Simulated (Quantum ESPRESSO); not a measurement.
**V3Au: magnetism against volume**

Wanted: the trend of the moments of V3Au with volume.

Method: PBE; plane waves with GBRV 1.5 PBE potentials, no spin-orbit coupling, in Quantum ESPRESSO 7.5.

**1. Starting point**

Symmetry: Pm-3m, No. 221, cubic system. The conventional cell has a = 3.964 Å, b = 3.964 Å, c = 3.964 Å, α = 90.00°, β = 90.00°, γ = 90.00°. Nearest to V lie 4 Au at 2.80 Å and 8 V at 2.80 Å. Nearest to Au lie 12 V at 2.80 Å. Farther neighbours are not listed.

The cell comes from the Crystallography Open Database.

**2. Volume 0.94, ferro +++**

All lengths scale alike; the factor is that of the volume. Atoms keep their fractional places. Seeded atoms are those given a starting moment.

ASE passes magmoms on as starting_magnetization. pw.x reads values of 1 or more as Bohr magnetons; where all are smaller, it reads them as fractions of the valence charge.

File pw.py:

```python
from ase import Atoms
from ase.calculators.espresso import Espresso, EspressoProfile

atoms = Atoms(['V', 'V', 'V', 'Au'],
    cell=[[3.88307933, 0.0, 0.0],
         [0.0, 3.88307933, 0.0],
         [0.0, 0.0, 3.88307933]],
    scaled_positions=[[0.0, 0.5, 0.5],
         [0.5, 0.0, 0.5],
         [0.5, 0.5, 0.0],
         [0.0, 0.0, 0.0]],
    pbc=True,
    magmoms=[1.5, 1.5, 1.5, 0.0])
input_data = {
    'control': {'calculation': 'scf', 'prefix': 'pwscf', 'outdir': './tmp', 'disk_io': 'nowf', 'tprnfor': True, 'tstress': True},
    'system': {'ecutwfc': 40.0, 'ecutrho': 280.0, 'nbnd': 36, 'occupations': 'smearing', 'smearing': 'fd', 'degauss': 0.00999582, 'nspin': 2},
    'electrons': {'conv_thr': 8e-09, 'electron_maxstep': 150, 'mixing_beta': 0.3},
}
atoms.calc = Espresso(
    profile=EspressoProfile(command='mpirun -n 2 pw.x -nk 2', pseudo_dir='pseudo'),
    pseudopotentials={'V': 'v_pbe_v1.4.uspp.F.UPF', 'Au': 'au_pbe_v1.uspp.F.UPF'},
    input_data=input_data,
    kpts=(8, 8, 8),
    koffset=(0, 0, 0))
atoms.get_potential_energy()
energy = atoms.calc.results['free_energy']
print(f'free energy: {energy:.6f} eV')
print('site moments (muB):', atoms.get_magnetic_moments().round(3))
```

Launch:

```bash
$ OMP_NUM_THREADS=1 python3 pw.py > pw.log
```

Log:

```text
free energy: -7486.008818 eV
site moments (muB): [0. 0. 0. 0.]

--- espresso.pwo ---
Program PWSCF v.7.5 starts

Warning: card &CELL ignored
Warning: card &FCP ignored
Warning: card &RISM ignored

     Message from routine setup:
     using ibrav=0 with symmetry is DISCOURAGED, use correct ibrav instead

     K-points division:     npool     =       2
     Subspace diagonalization in iterative solution of the eigenvalue problem:

     bravais-lattice index     =            0
     lattice parameter (alat)  =       7.3380  a.u.
     unit-cell volume          =     395.1167 (a.u.)^3
     number of atoms/cell      =            4
     number of atomic types    =            2
     number of electrons       =        50.00
     number of Kohn-Sham states=           36
     kinetic-energy cutoff     =      40.0000  Ry
     charge density cutoff     =     280.0000  Ry
     scf convergence threshold =      8.0E-09
     mixing beta               =       0.3000
     number of iterations used =            8  plain     mixing
     Exchange-correlation= SLA  PW   PBE  PBE
                           (   1   4   3   4   0   0   0)

     celldm(1)=   7.337956  celldm(2)=   0.000000  celldm(3)=   0.000000
     celldm(4)=   0.000000  celldm(5)=   0.000000  celldm(6)=   0.000000

     crystal axes: (cart. coord. in units of alat)
               a(1) = (   1.000000   0.000000   0.000000 )
               a(2) = (   0.000000   1.000000   0.000000 )
               a(3) = (   0.000000   0.000000   1.000000 )

     reciprocal axes: (cart. coord. in units 2 pi/alat)
               b(1) = (  1.000000  0.000000  0.000000 )
               b(2) = (  0.000000  1.000000  0.000000 )
               b(3) = (  0.000000  0.000000  1.000000 )

     PseudoPot. # 1 for V  read from file:
     v_pbe_v1.4.uspp.F.UPF
     Pseudo is Ultrasoft + core correction, Zval = 13.0

     PseudoPot. # 2 for Au read from file:
     au_pbe_v1.uspp.F.UPF
     Pseudo is Ultrasoft + core correction, Zval = 11.0

     atomic species   valence    mass     pseudopotential
     V                13.00    50.94150     V ( 1.00)
     Au               11.00   196.96657     Au( 1.00)

     Starting magnetic structure
     atomic species   magnetization
     V               0.115
     Au              0.000

     48 Sym. Ops., with inversion, found

   Cartesian axes

     site n.     atom                  positions (alat units)
         1        V      tau(   1) = (   0.0000000   0.5000000   0.5000000  )
         2        V      tau(   2) = (   0.5000000   0.0000000   0.5000000  )
         3        V      tau(   3) = (   0.5000000   0.5000000   0.0000000  )
         4        Au     tau(   4) = (   0.0000000   0.0000000   0.0000000  )

     number of k points=    35  Fermi-Dirac smearing, width (Ry)=  0.0100
                       cart. coord. in units 2pi/alat
        k(    1) = (   0.0000000   0.0000000   0.0000000), wk =   0.0019531
        k(    2) = (   0.0000000   0.0000000   0.1250000), wk =   0.0117188
        k(    3) = (   0.0000000   0.0000000   0.2500000), wk =   0.0117188
        k(    4) = (   0.0000000   0.0000000   0.3750000), wk =   0.0117188
        k(    5) = (   0.0000000   0.0000000  -0.5000000), wk =   0.0058594
        [... 30 further k-points ...]

     Dense  grid:    31343 G-vectors     FFT dimensions: (  40,  40,  40)

     Smooth grid:    13517 G-vectors     FFT dimensions: (  30,  30,  30)

     Check: negative core charge=   -0.000002
     Generating pointlists ...
     new r_m :   0.2917 (alat units)  2.1403 (a.u.) for type    1
     new r_m :   0.2917 (alat units)  2.1403 (a.u.) for type    2

     Initial potential from superposition of free atoms

     starting charge      49.9962, renormalised to      50.0000

     negative rho (up, down):  2.258E-03 1.789E-03
     Starting wfcs are   39 randomized atomic wfcs

     Self-consistent Calculation

     iteration #  1     ecut=    40.00 Ry     beta= 0.30
     Davidson diagonalization with overlap
     ethr =  1.00E-02,  avg # of iterations =  3.7

     negative rho (up, down):  2.011E-03 2.161E-03

     total energy              =    -549.54446809 Ry
     estimated scf accuracy    <       2.02359452 Ry

     total magnetization       =     2.61 Bohr mag/cell
     absolute magnetization    =     2.68 Bohr mag/cell

     iteration #  2     ecut=    40.00 Ry     beta= 0.30
     Davidson diagonalization with overlap
     ethr =  4.05E-03,  avg # of iterations =  2.1

     negative rho (up, down):  2.057E-03 2.405E-03

     total energy              =    -550.12734645 Ry
     estimated scf accuracy    <       0.84202608 Ry

     total magnetization       =     2.28 Bohr mag/cell
     absolute magnetization    =     2.31 Bohr mag/cell

     [... further iterations left out ...]

     iteration # 16     ecut=    40.00 Ry     beta= 0.30
     Davidson diagonalization with overlap
     ethr =  5.88E-10,  avg # of iterations =  2.3

     negative rho (up, down):  2.392E-03 2.395E-03

     total energy              =    -550.21154787 Ry
     estimated scf accuracy    <       0.00000002 Ry

     total magnetization       =     0.00 Bohr mag/cell
     absolute magnetization    =     0.00 Bohr mag/cell

     iteration # 17     ecut=    40.00 Ry     beta= 0.30
     Davidson diagonalization with overlap
     ethr =  4.79E-11,  avg # of iterations =  2.0

     negative rho (up, down):  2.393E-03 2.394E-03

     Magnetic moment per site  (integrated on atomic sphere of radius R)
     atom   1 (R=0.292)  charge= 11.5033  magn=  0.0005
     atom   2 (R=0.292)  charge= 11.5033  magn=  0.0005
     atom   3 (R=0.292)  charge= 11.5033  magn=  0.0005
     atom   4 (R=0.292)  charge=  9.1307  magn=  0.0000

     End of self-consistent calculation

     [... lines left out ...]
     the Fermi energy is    16.3540 ev

!    total energy              =    -550.21154789 Ry
     estimated scf accuracy    <          5.3E-09 Ry
     smearing contrib. (-TS)   =      -0.02779711 Ry
     internal energy E=F+TS    =    -550.18375078 Ry

     The total energy is F=E-TS. E is the sum of the following terms:
     one-electron contribution =    -138.01465473 Ry
     hartree contribution      =     100.28439917 Ry
     xc contribution           =    -121.02256452 Ry
     ewald contribution        =    -391.43093070 Ry

     total magnetization       =     0.00 Bohr mag/cell
     absolute magnetization    =     0.00 Bohr mag/cell

     convergence has been achieved in  17 iterations

     negative rho (up, down):  2.393E-03 2.394E-03

     Forces acting on atoms (cartesian axes, Ry/au):

     atom    1 type  1   force =     0.00000000    0.00000000    0.00000000
     atom    2 type  1   force =     0.00000000    0.00000000    0.00000000
     atom    3 type  1   force =     0.00000000    0.00000000    0.00000000
     atom    4 type  2   force =     0.00000000    0.00000000    0.00000000

     Total force =     0.000000     Total SCF correction =     0.000000

     Computing stress (Cartesian axis) and pressure

     negative rho (up, down):  2.393E-03 2.394E-03
          total   stress  (Ry/bohr**3)                   (kbar)     P=      -13.53
  -0.00009197   0.00000000   0.00000000          -13.53        0.00        0.00
   0.00000000  -0.00009197   0.00000000            0.00      -13.53        0.00
   0.00000000   0.00000000  -0.00009197            0.00        0.00      -13.53

=------------------------------------------------------------------------------=
   JOB DONE.
=------------------------------------------------------------------------------=
```

Elapsed: 69 s, on 2 MPI ranks of Arm Neoverse V1, shared host; peak memory 0.45 GiB; 2.3 min of CPU time.

Spin moment in the atom's sphere by atom:

| atom | spin moment in the atom's sphere (μB) |
| --- | --- |
| V1 | 0.0005 |
| V2 | 0.0005 |
| V3 | 0.0005 |
| Au4 | 0.0000 |

Read from the output:

| Quantity | Value |
| --- | --- |
| smearing term TS | 0.3782 eV |
| pressure | -1.353 GPa |
| magnetization | 0 μB |
| absolute magnetization | 0 μB |
| final state | non-magnetic |

**3. Volume 0.94, ferri ++-**

Changes to pw.py since step 2:

```diff
@@ -12,6 +12,6 @@
     pbc=True,
-    magmoms=[1.5, 1.5, 1.5, 0.0])
+    magmoms=[1.5, 1.5, -1.5, 0.0])
 input_data = {
     'control': {'calculation': 'scf', 'prefix': 'pwscf', 'outdir': './tmp', 'disk_io': 'nowf', 'tprnfor': True, 'tstress': True},
-    'system': {'ecutwfc': 40.0, 'ecutrho': 280.0, 'nbnd': 36, 'occupations': 'smearing', 'smearing': 'fd', 'degauss': 0.00999582, 'nspin': 2},
+    'system': {'ecutwfc': 40.0, 'ecutrho': 280.0, 'nbnd': 35, 'occupations': 'smearing', 'smearing': 'fd', 'degauss': 0.00999582, 'nspin': 2},
     'electrons': {'conv_thr': 8e-09, 'electron_maxstep': 150, 'mixing_beta': 0.3},
```

Launch:

```bash
$ OMP_NUM_THREADS=1 python3 pw.py > pw.log
```

Log:

```text
     [... lines left out ...]
free energy: -7486.008818 eV
site moments (muB): [-0.002 -0.002 -0.002 -0.   ]
--- espresso.pwo ---
Program PWSCF v.7.5 starts
     [... lines left out ...]
     number of atoms/cell      =            4
     [... lines left out ...]
     number of electrons       =        50.00
     number of Kohn-Sham states=           35
     kinetic-energy cutoff     =      40.0000  Ry
     charge density cutoff     =     280.0000  Ry
     scf convergence threshold =      8.0E-09
     [... lines left out ...]
     16 Sym. Ops., with inversion, found
     [... lines left out ...]
     number of k points=    75  Fermi-Dirac smearing, width (Ry)=  0.0100
     [... lines left out ...]
     iteration # 24     ecut=    40.00 Ry     beta= 0.30
     [... lines left out ...]
     Magnetic moment per site  (integrated on atomic sphere of radius R)
     atom   1 (R=0.292)  charge= 11.5033  magn= -0.0022
     atom   2 (R=0.292)  charge= 11.5033  magn= -0.0022
     atom   3 (R=0.292)  charge= 11.5033  magn= -0.0018
     atom   4 (R=0.292)  charge=  9.1306  magn= -0.0002
     [... lines left out ...]
     the Fermi energy is    16.3540 ev
!    total energy              =    -550.21154785 Ry
     estimated scf accuracy    <          5.0E-09 Ry
     smearing contrib. (-TS)   =      -0.02779703 Ry
     [... lines left out ...]
     total magnetization       =    -0.01 Bohr mag/cell
     absolute magnetization    =     0.01 Bohr mag/cell
     convergence has been achieved in  24 iterations
     [... lines left out ...]
     Total force =     0.000000     Total SCF correction =     0.000000
     [... lines left out ...]
          total   stress  (Ry/bohr**3)                   (kbar)     P=      -13.64
     [... lines left out ...]
```

Wall time 3.2 min (2 MPI ranks); peak memory 0.53 GiB.

Spin moment in the atom's sphere by atom:

| atom | spin moment in the atom's sphere (μB) |
| --- | --- |
| V1 | -0.0022 |
| V2 | -0.0022 |
| V3 | -0.0018 |
| Au4 | -0.0002 |

Numbers from this step:

* smearing term TS: 0.3782 eV
* pressure: -1.365 GPa
* magnetization: -0.007 μB
* absolute magnetization: 0.007 μB
* final state: non-magnetic

**4. Volume 0.94, no spin polarisation**

Changes to pw.py since step 3:

```diff
@@ -11,7 +11,6 @@
          [0.0, 0.0, 0.0]],
-    pbc=True,
-    magmoms=[1.5, 1.5, -1.5, 0.0])
+    pbc=True)
 input_data = {
     'control': {'calculation': 'scf', 'prefix': 'pwscf', 'outdir': './tmp', 'disk_io': 'nowf', 'tprnfor': True, 'tstress': True},
-    'system': {'ecutwfc': 40.0, 'ecutrho': 280.0, 'nbnd': 35, 'occupations': 'smearing', 'smearing': 'fd', 'degauss': 0.00999582, 'nspin': 2},
+    'system': {'ecutwfc': 40.0, 'ecutrho': 280.0, 'nbnd': 34, 'occupations': 'smearing', 'smearing': 'fd', 'degauss': 0.00999582},
     'electrons': {'conv_thr': 8e-09, 'electron_maxstep': 150, 'mixing_beta': 0.3},
@@ -27,2 +26 @@
 print(f'free energy: {energy:.6f} eV')
-print('site moments (muB):', atoms.get_magnetic_moments().round(3))
```

Launch:

```bash
$ OMP_NUM_THREADS=1 python3 pw.py > pw.log
```

Log:

```text
     [... lines left out ...]
free energy: -7486.008907 eV
--- espresso.pwo ---
Program PWSCF v.7.5 starts
     [... lines left out ...]
     number of atoms/cell      =            4
     [... lines left out ...]
     number of electrons       =        50.00
     number of Kohn-Sham states=           34
     kinetic-energy cutoff     =      40.0000  Ry
     charge density cutoff     =     280.0000  Ry
     scf convergence threshold =      8.0E-09
     [... lines left out ...]
     48 Sym. Ops., with inversion, found
     [... lines left out ...]
     number of k points=    35  Fermi-Dirac smearing, width (Ry)=  0.0100
     [... lines left out ...]
     iteration # 13     ecut=    40.00 Ry     beta= 0.30
     [... lines left out ...]
     the Fermi energy is    16.3541 ev
!    total energy              =    -550.21155443 Ry
     estimated scf accuracy    <          1.6E-09 Ry
     smearing contrib. (-TS)   =      -0.02779686 Ry
     [... lines left out ...]
     convergence has been achieved in  13 iterations
     [... lines left out ...]
     Total force =     0.000000     Total SCF correction =     0.000000
     [... lines left out ...]
          total   stress  (Ry/bohr**3)                   (kbar)     P=      -13.76
     [... lines left out ...]
```

Run time: 30 s. Hardware: 2 MPI ranks; peak memory 0.4 GiB.

This step gave:

```yaml
smearing_term_ts: 0.3782 eV
pressure: -1.376 GPa
final_state: non-magnetic (no spin polarisation)
```

**5. Volume 1.1, ferro +++**

File pw.py:

```python
from ase import Atoms
from ase.calculators.espresso import Espresso, EspressoProfile

atoms = Atoms(['V', 'V', 'V', 'Au'],
    cell=[[4.09195838, 0.0, 0.0],
         [0.0, 4.09195838, 0.0],
         [0.0, 0.0, 4.09195838]],
    scaled_positions=[[0.0, 0.5, 0.5],
         [0.5, 0.0, 0.5],
         [0.5, 0.5, 0.0],
         [0.0, 0.0, 0.0]],
    pbc=True,
    magmoms=[1.5, 1.5, 1.5, 0.0])
input_data = {
    'control': {'calculation': 'scf', 'prefix': 'pwscf', 'outdir': './tmp', 'disk_io': 'nowf', 'tprnfor': True, 'tstress': True},
    'system': {'ecutwfc': 40.0, 'ecutrho': 280.0, 'nbnd': 36, 'occupations': 'smearing', 'smearing': 'fd', 'degauss': 0.00999582, 'nspin': 2},
    'electrons': {'conv_thr': 8e-09, 'electron_maxstep': 150, 'mixing_beta': 0.3},
}
atoms.calc = Espresso(
    profile=EspressoProfile(command='mpirun -n 2 pw.x -nk 2', pseudo_dir='pseudo'),
    pseudopotentials={'V': 'v_pbe_v1.4.uspp.F.UPF', 'Au': 'au_pbe_v1.uspp.F.UPF'},
    input_data=input_data,
    kpts=(8, 8, 8),
    koffset=(0, 0, 0))
atoms.get_potential_energy()
energy = atoms.calc.results['free_energy']
print(f'free energy: {energy:.6f} eV')
print('site moments (muB):', atoms.get_magnetic_moments().round(3))
```

Launch:

```bash
$ OMP_NUM_THREADS=1 python3 pw.py > pw.log
```

Log:

```text
     [... lines left out ...]
free energy: -7485.226087 eV
site moments (muB): [0.382 0.382 0.382 0.023]
--- espresso.pwo ---
Program PWSCF v.7.5 starts
     [... lines left out ...]
     number of atoms/cell      =            4
     [... lines left out ...]
     number of electrons       =        50.00
     number of Kohn-Sham states=           36
     kinetic-energy cutoff     =      40.0000  Ry
     charge density cutoff     =     280.0000  Ry
     scf convergence threshold =      8.0E-09
     [... lines left out ...]
     48 Sym. Ops., with inversion, found
     [... lines left out ...]
     number of k points=    35  Fermi-Dirac smearing, width (Ry)=  0.0100
     [... lines left out ...]
     iteration # 17     ecut=    40.00 Ry     beta= 0.30
     [... lines left out ...]
     Magnetic moment per site  (integrated on atomic sphere of radius R)
     atom   1 (R=0.292)  charge= 11.5711  magn=  0.3819
     atom   2 (R=0.292)  charge= 11.5711  magn=  0.3819
     atom   3 (R=0.292)  charge= 11.5711  magn=  0.3819
     atom   4 (R=0.292)  charge=  9.4296  magn=  0.0233
     [... lines left out ...]
     the Fermi energy is    13.4548 ev
!    total energy              =    -550.15401815 Ry
     estimated scf accuracy    <          5.4E-09 Ry
     smearing contrib. (-TS)   =      -0.03111851 Ry
     [... lines left out ...]
     total magnetization       =     1.30 Bohr mag/cell
     absolute magnetization    =     1.31 Bohr mag/cell
     convergence has been achieved in  17 iterations
     [... lines left out ...]
     Total force =     0.000000     Total SCF correction =     0.000000
     [... lines left out ...]
          total   stress  (Ry/bohr**3)                   (kbar)     P=     -204.39
     [... lines left out ...]
```

The job ended after 72 s (2 MPI ranks; peak memory 0.48 GiB; 2.4 min of CPU time).

Read from the output:

```yaml
smearing_term_ts: 0.4234 eV
pressure: -20.44 GPa
magnetization: 1.295 μB
absolute_magnetization: 1.313 μB
final_state: ferromagnetic
largest_moment: 0.3819 μB
```

[end of part 1 of 2]

[Logs and program files are shortened in this print: banners, set-up blocks, solver, clock and traceback lines can be left out without a mark of their own.]

[Logs are printed without paths, hosts, clocks, repeated set-up lines and the standing remarks that a program may print on its own settings, such as how far it seeks lower states.]

[Hosts, paths, dates, database ids (printed as entryN), source tags and the programs' standing remarks are cut or masked in the printed files.]

[Where a cell is said to come from a database of computed structures, the database is the Materials Project.]
